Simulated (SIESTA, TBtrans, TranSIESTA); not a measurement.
# point contact of two Pt(111) tips, apexes (Pt and Pt) 3.16 Å apart as built, 3 x 3 cell (relaxed at zero bias, lead layers held): electron transport

The experiment to be met: the conductance histogram of clean platinum break junctions at 4.2 K has a large peak at 1.4 to 1.8 G0, from contacts of one atom (Measurement of the conductance of a hydrogen molecule (2002), arXiv cond-mat/0208407). Aim: how much does the transmission of point contact of two Pt(111) tips, apexes (Pt and Pt) 3.16 Å apart as built, 3 x 3 cell (relaxed at zero bias, lead layers held) hang on the level of theory, and what does each level cost? The current runs along the third cell vector; the first and last atoms are layers of the leads.

Calculated with SIESTA 5.4.2, TBtrans 5.4.2 and TranSIESTA 5.4.2; PBE, numerical atomic orbitals (SZP), PseudoDojo norm-conserving files converted to PSML; other levels are named step by step, in the first sound run; inputs show where later runs differ.

Report form: the programs' logs are mostly left out.

## Step 1: Starting point

The cell holds 71 atoms: 71 Pt. Cell: a = 8.422 Å, b = 8.422 Å, c = 25.852 Å, α = 90.0°, β = 90.0°, γ = 60.0°. Regions: left electrode layer, 27 atoms (27 Pt); scattering region, 17 atoms (17 Pt); right electrode layer, 27 atoms (27 Pt). The structure's axis is c.

## Step 2: Relaxation with the leads held

The cell was put together by a script, and a conductance hangs on how the channel binds, so the channel relaxes first, in a cell of fixed length. The input lists the atoms that are held; the electrode layers are among them, since they must match the electrode run.

File RELAX.fdf:

```
SystemLabel RELAX
NumberOfAtoms 71
NumberOfSpecies 1
%block ChemicalSpeciesLabel
  1 78 Pt
%endblock ChemicalSpeciesLabel
LatticeConstant 1.0 Ang
%block LatticeVectors
  8.421642 0.000000 0.000000
  4.210821 7.293356 0.000000
  0.000000 0.000000 25.851598
%endblock LatticeVectors
AtomicCoordinatesFormat Ang
%block AtomicCoordinatesAndAtomicSpecies
  0.000000 0.000000 1.146040 1
  1.403607 2.431119 1.146040 1
  2.807214 4.862237 1.146040 1
  2.807214 0.000000 1.146040 1
  4.210821 2.431119 1.146040 1
  5.614428 4.862237 1.146040 1
  5.614428 0.000000 1.146040 1
  7.018035 2.431119 1.146040 1
  8.421642 4.862237 1.146040 1
  1.403607 0.810373 3.438121 1
  2.807214 3.241491 3.438121 1
  4.210821 5.672610 3.438121 1
  4.210821 0.810373 3.438121 1
  5.614428 3.241491 3.438121 1
  7.018035 5.672610 3.438121 1
  7.018035 0.810373 3.438121 1
  8.421642 3.241491 3.438121 1
  9.825249 5.672610 3.438121 1
  2.807214 1.620746 5.730201 1
  4.210821 4.051864 5.730201 1
  5.614428 6.482983 5.730201 1
  5.614428 1.620746 5.730201 1
  7.018035 4.051864 5.730201 1
  8.421642 6.482983 5.730201 1
  8.421642 1.620746 5.730201 1
  9.825249 4.051864 5.730201 1
  11.228856 6.482983 5.730201 1
  4.210821 2.431119 8.022282 1
  5.614428 4.862237 8.022282 1
  7.018035 2.431119 8.022282 1
  5.614428 3.241491 10.199759 1
  5.614428 3.241491 13.359759 1
  4.210821 2.431119 15.537235 1
  5.614428 4.862237 15.537235 1
  7.018035 2.431119 15.537235 1
  2.807214 1.620746 17.829316 1
  4.210821 4.051864 17.829316 1
  5.614428 6.482983 17.829316 1
  5.614428 1.620746 17.829316 1
  7.018035 4.051864 17.829316 1
  8.421642 6.482983 17.829316 1
  8.421642 1.620746 17.829316 1
  9.825249 4.051864 17.829316 1
  11.228856 6.482983 17.829316 1
  0.000000 0.000000 20.121396 1
  1.403607 2.431119 20.121396 1
  2.807214 4.862237 20.121396 1
  2.807214 0.000000 20.121396 1
  4.210821 2.431119 20.121396 1
  5.614428 4.862237 20.121396 1
  5.614428 0.000000 20.121396 1
  7.018035 2.431119 20.121396 1
  8.421642 4.862237 20.121396 1
  1.403607 0.810373 22.413477 1
  2.807214 3.241491 22.413477 1
  4.210821 5.672610 22.413477 1
  4.210821 0.810373 22.413477 1
  5.614428 3.241491 22.413477 1
  7.018035 5.672610 22.413477 1
  7.018035 0.810373 22.413477 1
  8.421642 3.241491 22.413477 1
  9.825249 5.672610 22.413477 1
  2.807214 1.620746 24.705557 1
  4.210821 4.051864 24.705557 1
  5.614428 6.482983 24.705557 1
  5.614428 1.620746 24.705557 1
  7.018035 4.051864 24.705557 1
  8.421642 6.482983 24.705557 1
  8.421642 1.620746 24.705557 1
  9.825249 4.051864 24.705557 1
  11.228856 6.482983 24.705557 1
%endblock AtomicCoordinatesAndAtomicSpecies
XC.Functional GGA
XC.Authors PBE
PAO.BasisSize SZP
PAO.EnergyShift 0.01 Ry
PAO.SplitNorm 0.15
Mesh.Cutoff 300 Ry
ElectronicTemperature 800 K
Spin non-polarized
MaxSCFIterations 100
SCF.MustConverge false
SCF.DM.Tolerance 0.0002
SCF.H.Tolerance 0.002 eV
SCF.Mixer.Method Pulay
SCF.Mixer.Weight 0.05
SCF.Mixer.History 10
WriteMullikenPop 1
%block kgrid.MonkhorstPack
  4 0 0 0.0
  0 4 0 0.0
  0 0 2 0.0
%endblock kgrid.MonkhorstPack
MD.TypeOfRun Broyden
MD.Steps 30
MD.MaxForceTol 0.05 eV/Ang
MD.MaxDispl 0.15 Ang
Geometry.Must.Converge false
WriteForces true
WriteMDXmol true
%block Geometry.Constraints
  atom [1 -- 27]
  atom [36 -- 71]
%endblock Geometry.Constraints
```

Launch:

```
$ OMP_NUM_THREADS=1 mpirun -n 8 siesta RELAX.fdf > relax.out
```

Wall time 3.2 h (8 MPI ranks of Arm Neoverse N1, shared host); peak memory 2 GiB.

Step by step:

| step | energy less that of the first step (eV) |
| --- | --- |
| 1 | 0.0000 |
| 3 | -0.5245 |
| 4 | -0.5356 |
| 6 | 1.0601 |
| 8 | -0.1403 |
| 9 | -0.7709 |
| 11 | -0.7450 |
| 13 | -0.8769 |
| 14 | -0.8991 |
| 16 | -0.9051 |

The atoms that moved most (Å):

| atom | dx | dy | dz | length |
| --- | --- | --- | --- | --- |
| Pt31 | 0.002 | 0.001 | -0.315 | 0.315 |
| Pt32 | 0.000 | 0.000 | 0.302 | 0.302 |
| Pt29 | 0.001 | -0.006 | -0.162 | 0.163 |
| Pt30 | -0.005 | 0.004 | -0.162 | 0.163 |
| Pt28 | 0.008 | 0.005 | -0.162 | 0.162 |
| Pt33 | 0.009 | 0.005 | 0.147 | 0.147 |
| Pt34 | -0.001 | -0.011 | 0.147 | 0.147 |
| Pt35 | -0.010 | 0.004 | 0.147 | 0.147 |

Numbers from this step:

```
free energy                            : -252189.3997 eV
Fermi energy                           : -2.930 eV
orbitals                               : 923
largest force component on a free atom : 0.0296 eV/Å
geometry steps                         : 17
```

The path lists 10 of the run's 17 geometries, picked evenly, with step numbers rebuilt afterwards that can be off by one. From the first geometry to the last the energy changes by -0.908 eV.

## Step 3: Bulk run of the lead

This step: PBE, numerical atomic orbitals (SZP), PseudoDojo norm-conserving files converted to PSML; periodic bulk run (SIESTA 5.4.2).

System of this step: principal layer of the lead. The cell holds 27 atoms: 27 Pt. Cell: a = 8.422 Å, b = 8.422 Å, c = 6.876 Å, α = 90.0°, β = 90.0°, γ = 60.0°. The structure's axis is c.

The half-infinite leads enter through self-energies, which come from the Hamiltonian of one bulk principal layer. This run also gives the lead's Fermi level, to which the junction is matched.

File ELEC.fdf:

```
SystemLabel ELEC
NumberOfAtoms 27
NumberOfSpecies 1
%block ChemicalSpeciesLabel
  1 78 Pt
%endblock ChemicalSpeciesLabel
LatticeConstant 1.0 Ang
%block LatticeVectors
  8.421642 0.000000 0.000000
  4.210821 7.293356 0.000000
  0.000000 0.000000 6.876242
%endblock LatticeVectors
AtomicCoordinatesFormat Ang
%block AtomicCoordinatesAndAtomicSpecies
  0.000000 0.000000 1.146040 1
  1.403607 2.431119 1.146040 1
  2.807214 4.862237 1.146040 1
  2.807214 0.000000 1.146040 1
  4.210821 2.431119 1.146040 1
  5.614428 4.862237 1.146040 1
  5.614428 0.000000 1.146040 1
  7.018035 2.431119 1.146040 1
  8.421642 4.862237 1.146040 1
  1.403607 0.810373 3.438121 1
  2.807214 3.241491 3.438121 1
  4.210821 5.672610 3.438121 1
  4.210821 0.810373 3.438121 1
  5.614428 3.241491 3.438121 1
  7.018035 5.672610 3.438121 1
  7.018035 0.810373 3.438121 1
  8.421642 3.241491 3.438121 1
  9.825249 5.672610 3.438121 1
  2.807214 1.620746 5.730201 1
  4.210821 4.051864 5.730201 1
  5.614428 6.482983 5.730201 1
  5.614428 1.620746 5.730201 1
  7.018035 4.051864 5.730201 1
  8.421642 6.482983 5.730201 1
  8.421642 1.620746 5.730201 1
  9.825249 4.051864 5.730201 1
  11.228856 6.482983 5.730201 1
%endblock AtomicCoordinatesAndAtomicSpecies
XC.Functional GGA
XC.Authors PBE
PAO.BasisSize SZP
PAO.EnergyShift 0.01 Ry
PAO.SplitNorm 0.15
Mesh.Cutoff 300 Ry
ElectronicTemperature 300 K
Spin non-polarized
MaxSCFIterations 200
SCF.MustConverge true
SCF.DM.Tolerance 0.0001
SCF.H.Tolerance 0.001 eV
SCF.Mixer.Method Pulay
SCF.Mixer.Weight 0.05
SCF.Mixer.History 10
WriteMullikenPop 1
%block kgrid.MonkhorstPack
  4 0 0 0.0
  0 4 0 0.0
  0 0 14 0.0
%endblock kgrid.MonkhorstPack
Diag.ParallelOverK true
TS.HS.Save true
TS.DE.Save true
```

Launch:

```
$ OMP_NUM_THREADS=1 mpirun -n 8 siesta ELEC.fdf > periodic.lead.out
```

Wall time 92 s (8 MPI ranks); peak memory 1.6 GiB.

Numbers from this step:

| Item | Value |
| --- | --- |
| free energy | -95912.8067 eV |
| Fermi energy | -2.159 eV |
| orbitals | 351 |
| largest coupling past the next principal layer | 0 eV |

SIESTA lists orbital radii in bohr. The longest on the lead's atoms, 6.39 bohr, is 3.38 Å, so two such orbitals overlap up to 6.77 Å; the nearest atoms of layers two apart are 9.31 Å apart. The projectors of the pseudopotentials let the Hamiltonian reach a little farther than the overlap.

The open system couples each principal layer to its neighbours alone. The stored Hamiltonian has no element past the next layer.

## Step 4: Self-consistent junction, 0 V, case PBE, SZP, periodic

This step: PBE, numerical atomic orbitals (SZP), PseudoDojo norm-conserving files converted to PSML; periodic run of the junction (SIESTA 5.4.2).

System of this step: point contact of two Pt(111) tips, apexes (Pt and Pt) 3.16 Å apart as built, 3 x 3 cell as built, then relaxed. The cell holds 71 atoms: 71 Pt. Its edges and angles: a = 8.422 Å, b = 8.422 Å, c = 25.852 Å, α = 90.0°, β = 90.0°, γ = 60.0°. Regions: left electrode layer, 27 atoms (27 Pt); scattering region, 17 atoms (17 Pt); right electrode layer, 27 atoms (27 Pt). The structure's axis is c.

The junction runs as a periodic cell, and its Hamiltonian is saved for the transmission.

File DEV.fdf:

```
SystemLabel DEV
NumberOfAtoms 71
NumberOfSpecies 1
%block ChemicalSpeciesLabel
  1 78 Pt
%endblock ChemicalSpeciesLabel
LatticeConstant 1.0 Ang
%block LatticeVectors
  8.421642 0.000000 0.000000
  4.210821 7.293356 0.000000
  0.000000 0.000000 25.851598
%endblock LatticeVectors
AtomicCoordinatesFormat Ang
%block AtomicCoordinatesAndAtomicSpecies
  0.000000 0.000000 1.146040 1
  1.403607 2.431119 1.146040 1
  2.807214 4.862237 1.146040 1
  2.807214 0.000000 1.146040 1
  4.210821 2.431119 1.146040 1
  5.614428 4.862237 1.146040 1
  5.614428 0.000000 1.146040 1
  7.018035 2.431119 1.146040 1
  8.421642 4.862237 1.146040 1
  1.403607 0.810373 3.438121 1
  2.807214 3.241491 3.438121 1
  4.210821 5.672610 3.438121 1
  4.210821 0.810373 3.438121 1
  5.614428 3.241491 3.438121 1
  7.018035 5.672610 3.438121 1
  7.018035 0.810373 3.438121 1
  8.421642 3.241491 3.438121 1
  9.825249 5.672610 3.438121 1
  2.807214 1.620746 5.730201 1
  4.210821 4.051864 5.730201 1
  5.614428 6.482983 5.730201 1
  5.614428 1.620746 5.730201 1
  7.018035 4.051864 5.730201 1
  8.421642 6.482983 5.730201 1
  8.421642 1.620746 5.730201 1
  9.825249 4.051864 5.730201 1
  11.228856 6.482983 5.730201 1
  4.219120 2.435909 7.860240 1
  5.615456 4.855817 7.859848 1
  7.012989 2.435222 7.859848 1
  5.616153 3.242489 9.884841 1
  5.614396 3.241475 13.661481 1
  4.219329 2.436028 15.684122 1
  5.613161 4.851469 15.683991 1
  7.008076 2.435404 15.683989 1
  2.807214 1.620746 17.829316 1
  4.210821 4.051864 17.829316 1
  5.614428 6.482983 17.829316 1
  5.614428 1.620746 17.829316 1
  7.018035 4.051864 17.829316 1
  8.421642 6.482983 17.829316 1
  8.421642 1.620746 17.829316 1
  9.825249 4.051864 17.829316 1
  11.228856 6.482983 17.829316 1
  0.000000 0.000000 20.121396 1
  1.403607 2.431119 20.121396 1
  2.807214 4.862237 20.121396 1
  2.807214 0.000000 20.121396 1
  4.210821 2.431119 20.121396 1
  5.614428 4.862237 20.121396 1
  5.614428 0.000000 20.121396 1
  7.018035 2.431119 20.121396 1
  8.421642 4.862237 20.121396 1
  1.403607 0.810373 22.413477 1
  2.807214 3.241491 22.413477 1
  4.210821 5.672610 22.413477 1
  4.210821 0.810373 22.413477 1
  5.614428 3.241491 22.413477 1
  7.018035 5.672610 22.413477 1
  7.018035 0.810373 22.413477 1
  8.421642 3.241491 22.413477 1
  9.825249 5.672610 22.413477 1
  2.807214 1.620746 24.705557 1
  4.210821 4.051864 24.705557 1
  5.614428 6.482983 24.705557 1
  5.614428 1.620746 24.705557 1
  7.018035 4.051864 24.705557 1
  8.421642 6.482983 24.705557 1
  8.421642 1.620746 24.705557 1
  9.825249 4.051864 24.705557 1
  11.228856 6.482983 24.705557 1
%endblock AtomicCoordinatesAndAtomicSpecies
XC.Functional GGA
XC.Authors PBE
PAO.BasisSize SZP
PAO.EnergyShift 0.01 Ry
PAO.SplitNorm 0.15
Mesh.Cutoff 300 Ry
ElectronicTemperature 300 K
Spin non-polarized
MaxSCFIterations 200
SCF.MustConverge true
SCF.DM.Tolerance 0.0001
SCF.H.Tolerance 0.001 eV
SCF.Mixer.Method Pulay
SCF.Mixer.Weight 0.05
SCF.Mixer.History 10
WriteMullikenPop 1
%block kgrid.MonkhorstPack
  4 0 0 0.0
  0 4 0 0.0
  0 0 2 0.0
%endblock kgrid.MonkhorstPack
%block TS.Elecs
  Left
  Right
%endblock TS.Elecs
%block TS.Elec.Left
  HS ELEC.TSHS
  chemical-potential Left
  semi-inf-direction -A3
  electrode-position 1
  bulk false
  Eta 0.0001 eV
  Out-of-core true
  tbt.Out-of-core false
%endblock TS.Elec.Left
%block TS.Elec.Right
  HS ELEC.TSHS
  chemical-potential Right
  semi-inf-direction +A3
  electrode-position end -1
  bulk false
  Eta 0.0001 eV
  Out-of-core true
  tbt.Out-of-core false
%endblock TS.Elec.Right
%block TS.ChemPots
  Left
  Right
%endblock TS.ChemPots
%block TS.ChemPot.Left
  mu V/2
  contour.eq
    begin
      C-Left
      T-Left
    end
%endblock TS.ChemPot.Left
%block TS.Contour.C-Left
  part circle
  from -120.0 eV + V/2 to -10 kT + V/2
  points 40
  method g-legendre
%endblock TS.Contour.C-Left
%block TS.Contour.T-Left
  part tail
  from prev to inf
  points 10
  method g-fermi
%endblock TS.Contour.T-Left
%block TS.ChemPot.Right
  mu -V/2
  contour.eq
    begin
      C-Right
      T-Right
    end
%endblock TS.ChemPot.Right
%block TS.Contour.C-Right
  part circle
  from -120.0 eV - V/2 to -10 kT - V/2
  points 40
  method g-legendre
%endblock TS.Contour.C-Right
%block TS.Contour.T-Right
  part tail
  from prev to inf
  points 10
  method g-fermi
%endblock TS.Contour.T-Right
TS.Elecs.Neglect.Principal true
TS.Contours.Eq.Pole 2.5 eV
%block TS.Contours.nEq
  neq
%endblock TS.Contours.nEq
%block TS.Contour.nEq.neq
  part line
  from -|V|/2 - 5 kT to |V|/2 + 5 kT
  delta 0.02 eV
  method mid-rule
%endblock TS.Contour.nEq.neq
SaveElectrostaticPotential true
DM.UseSaveDM true
SolutionMethod diagon
TS.HS.Save true
```

Launch:

```
$ OMP_NUM_THREADS=1 mpirun -n 8 siesta DEV.fdf > periodic.scf0.out
```

It took 15 min on 8 MPI ranks; peak memory 2 GiB.

This step gave:

| Property | Result |
| --- | --- |
| free energy | -252188.3719 eV |
| Fermi energy | -2.934 eV |
| orbitals | 923 |

This run is periodic; the leads' self-energies come in only at the next step. The largest force on an atom between the electrode layers is 1.0 eV/Å; atoms there that the relaxation held count too.

## Step 5: Transmission at zero bias, case PBE, SZP, periodic

This step: PBE, numerical atomic orbitals (SZP), PseudoDojo norm-conserving files converted to PSML; Hamiltonian of the periodic cell between leads' self-energies (TBtrans 5.4.2).

T(E) comes from the Green function of the saved Hamiltonian with both leads attached, energy by energy.

File TBT.fdf:

```
TS.Voltage 0 eV
TBT.HS DEV.TSHS
%block TBT.k
  4 0 0 0.0
  0 4 0 0.0
  0 0 1 0.0
%endblock TBT.k
%block TBT.Contour.line
  from -1.02 eV to 1.02 eV
  delta 0.04 eV
  method mid-rule
%endblock TBT.Contour.line
TBT.T.Bulk true
TBT.DOS.Gf true
TBT.T.Eig 5
TBT.Elecs.Eta 0.0001 eV
%include DEV.fdf
```

Launch:

```
$ OMP_NUM_THREADS=1 mpirun -n 8 tbtrans TBT.fdf > periodic.tbt0.out
```

Wall time 8.2 min (8 MPI ranks); peak memory 0.82 GiB.

Numbers from this step:

```
transmission at the Fermi level : 0.9534
open channels of the lead       : 16.23
conductance                     : 1.006 G₀
```

One spin. Transmission against energy, zero at the Fermi level:

| energy (eV) | transmission |
| --- | --- |
| -1.000 | 0.235 |
| -0.920 | 0.224 |
| -0.800 | 0.214 |
| -0.720 | 0.298 |
| -0.600 | 0.468 |
| -0.560 | 0.473 |
| -0.520 | 0.398 |
| -0.440 | 0.366 |
| -0.320 | 0.413 |
| -0.240 | 0.569 |
| -0.160 | 0.568 |
| -0.040 | 1.07 |
| 0.000 | 0.953 |
| 0.040 | 1.19 |
| 0.160 | 0.828 |
| 0.240 | 0.829 |
| 0.320 | 0.744 |
| 0.440 | 0.696 |
| 0.520 | 0.656 |
| 0.600 | 0.668 |
| 0.720 | 0.710 |
| 0.800 | 0.704 |
| 0.920 | 0.698 |
| 1.000 | 0.705 |

At the mean Fermi level; k in fractions of b1, b2. Transmission by k:

| k1 | k2 | weight | t |
| --- | --- | --- | --- |
| -0.25 | 6.68e-18 | 0.125 | 0.9217 |
| 0 | 0 | 0.0625 | 0.8925 |
| 0.5 | -1.34e-17 | 0.0625 | 0.5611 |
| -0.25 | 0.25 | 0.125 | 1.192 |
| 0 | 0.25 | 0.125 | 0.9217 |
| 0.25 | 0.25 | 0.125 | 0.9207 |
| 0.5 | 0.25 | 0.125 | 1.192 |
| -0.25 | 0.5 | 0.125 | 1.192 |
| 0 | 0.5 | 0.0625 | 0.5611 |
| 0.5 | 0.5 | 0.0625 | 0.5603 |

One spin. Table of open channels of the lead by energy, zero at the Fermi level:

| energy (eV) | open channels of the lead |
| --- | --- |
| -1.000 | 16.9 |
| -0.920 | 16.5 |
| -0.880 | 15.7 |
| -0.800 | 14.6 |
| -0.720 | 13.9 |
| -0.640 | 13.9 |
| -0.600 | 14.6 |
| -0.520 | 13.9 |
| -0.440 | 16.9 |
| -0.360 | 16.5 |
| -0.320 | 17.2 |
| -0.240 | 17.6 |
| -0.160 | 18.7 |
| -0.120 | 18.7 |
| -0.040 | 16.6 |
| 0.000 | 16.2 |
| 0.040 | 13.2 |
| 0.120 | 11.8 |
| 0.160 | 11.1 |
| 0.240 | 9.18 |
| 0.320 | 7.31 |
| 0.360 | 7.31 |
| 0.440 | 6.19 |
| 0.520 | 7.67 |
| 0.600 | 6.93 |
| 0.640 | 6.19 |
| 0.720 | 6.19 |
| 0.800 | 5.81 |
| 0.880 | 5.81 |
| 0.920 | 5.81 |
| 1.000 | 5.81 |

Eigenchannel transmission against energy, zero at the Fermi level:

| energy (eV) | channel 1 | channel 2 | channel 3 | channel 4 |
| --- | --- | --- | --- | --- |
| -1.000 | 0.220 | 0.0124 | 0.00281 | 3.7e-4 |
| -0.920 | 0.191 | 0.0265 | 0.00619 | 1.3e-4 |
| -0.840 | 0.185 | 0.0250 | 0.0166 | 9.8e-5 |
| -0.760 | 0.170 | 0.0313 | 0.0175 | 9.0e-5 |
| -0.680 | 0.340 | 0.0317 | 0.0152 | 1.2e-4 |
| -0.600 | 0.436 | 0.0231 | 0.00904 | 6.6e-5 |
| -0.520 | 0.373 | 0.0173 | 0.00680 | 3.4e-5 |
| -0.440 | 0.328 | 0.0283 | 0.00903 | 2.3e-5 |
| -0.360 | 0.327 | 0.0355 | 0.0166 | 1.7e-5 |
| -0.280 | 0.393 | 0.0693 | 0.0392 | 1.8e-5 |
| -0.200 | 0.426 | 0.100 | 0.0617 | 1.7e-5 |
| -0.120 | 0.362 | 0.146 | 0.0969 | 1.7e-5 |
| -0.040 | 0.669 | 0.296 | 0.103 | 3.4e-5 |
| 0.000 | 0.614 | 0.204 | 0.135 | 4.4e-5 |
| 0.040 | 0.812 | 0.304 | 0.0769 | 3.7e-5 |
| 0.120 | 0.749 | 0.0560 | 0.0322 | 7.2e-6 |
| 0.200 | 0.770 | 0.0411 | 0.0168 | 4.4e-6 |
| 0.280 | 0.761 | 0.0149 | 0.00677 | 2.5e-6 |
| 0.360 | 0.696 | 0.00903 | 0.00364 | 1.5e-6 |
| 0.440 | 0.688 | 0.00556 | 0.00281 | 6.6e-7 |
| 0.520 | 0.648 | 0.00508 | 0.00264 | 5.8e-7 |
| 0.600 | 0.660 | 0.00512 | 0.00306 | 4.1e-7 |
| 0.680 | 0.706 | 0.00489 | 0.00284 | 2.6e-7 |
| 0.760 | 0.700 | 0.00505 | 0.00292 | 2.5e-7 |
| 0.840 | 0.692 | 0.00469 | 0.00308 | 2.7e-7 |
| 0.920 | 0.690 | 0.00467 | 0.00330 | 2.9e-7 |
| 1.000 | 0.696 | 0.00483 | 0.00357 | 3.3e-7 |

The conductance is 1.01 G0. The largest eigenchannels at the Fermi level pass 0.61, 0.20 and 0.14 (means over the transverse mesh). By hand: With G0 = 2e²/h = 77.48 µS, G = 1.01 × 77.48 µS = 77.9 µS, a resistance of 12.8 kΩ a cell.

## Step 6: The junction at zero bias, case basis SZ

This step: PBE, numerical atomic orbitals (SZ), PseudoDojo norm-conserving files converted to PSML; periodic run of the junction (SIESTA 5.4.2).

Changed here: basis SZ. A smaller basis is cheaper as a rule and a larger one more complete; the conductance shows what that is worth. The electrode was run again at this level first.

Edit DEV.fdf of step 4 so:

```diff
@@ -88,3 +88,3 @@
 XC.Authors PBE
-PAO.BasisSize SZP
+PAO.BasisSize SZ
 PAO.EnergyShift 0.01 Ry
```

Launch:

```
$ OMP_NUM_THREADS=1 mpirun -n 8 siesta DEV.fdf > sz.scf0.out
```

It took 8.4 min on 8 MPI ranks; peak memory 1.7 GiB.

## Step 7: T(E) at 0 V, case basis SZ

This step: PBE, numerical atomic orbitals (SZ), PseudoDojo norm-conserving files converted to PSML; Hamiltonian of the periodic cell between leads' self-energies (TBtrans 5.4.2).

TBT.fdf is that of step 5.

Launch:

```
$ OMP_NUM_THREADS=1 mpirun -n 8 tbtrans TBT.fdf > sz.tbt0.out
```

Elapsed: 3.9 min, on 8 MPI ranks; peak memory 0.57 GiB.

One spin. Table of transmission by energy, zero at the Fermi level:

| energy (eV) | transmission |
| --- | --- |
| -1.000 | 0.225 |
| -0.920 | 0.243 |
| -0.800 | 0.210 |
| -0.720 | 0.217 |
| -0.600 | 0.199 |
| -0.520 | 0.185 |
| -0.440 | 0.230 |
| -0.320 | 0.184 |
| -0.240 | 0.183 |
| -0.160 | 0.201 |
| -0.040 | 0.337 |
| 0.000 | 0.286 |
| 0.040 | 0.384 |
| 0.160 | 0.231 |
| 0.240 | 0.236 |
| 0.320 | 0.247 |
| 0.440 | 0.223 |
| 0.520 | 0.220 |
| 0.600 | 0.206 |
| 0.720 | 0.213 |
| 0.800 | 0.247 |
| 0.920 | 0.269 |
| 1.000 | 0.273 |

The conductance is 0.314 G0, 0.31 times that of the case PBE, SZP, periodic. That is a thermal mean; T at the Fermi level itself gives 0.286 G0, and T(E) is not smooth near it. The largest eigenchannels at the Fermi level pass 0.20, 0.054 and 0.028 (means over the transverse mesh).

[end of part 1 of 2]

[Logs are printed without paths, hosts, clocks, repeated set-up lines and the standing remarks that a program may print on its own settings, such as how far it seeks lower states.]

[Hosts, paths, dates, database ids (printed as entryN), source tags and the programs' standing remarks are cut or masked in the printed files.]
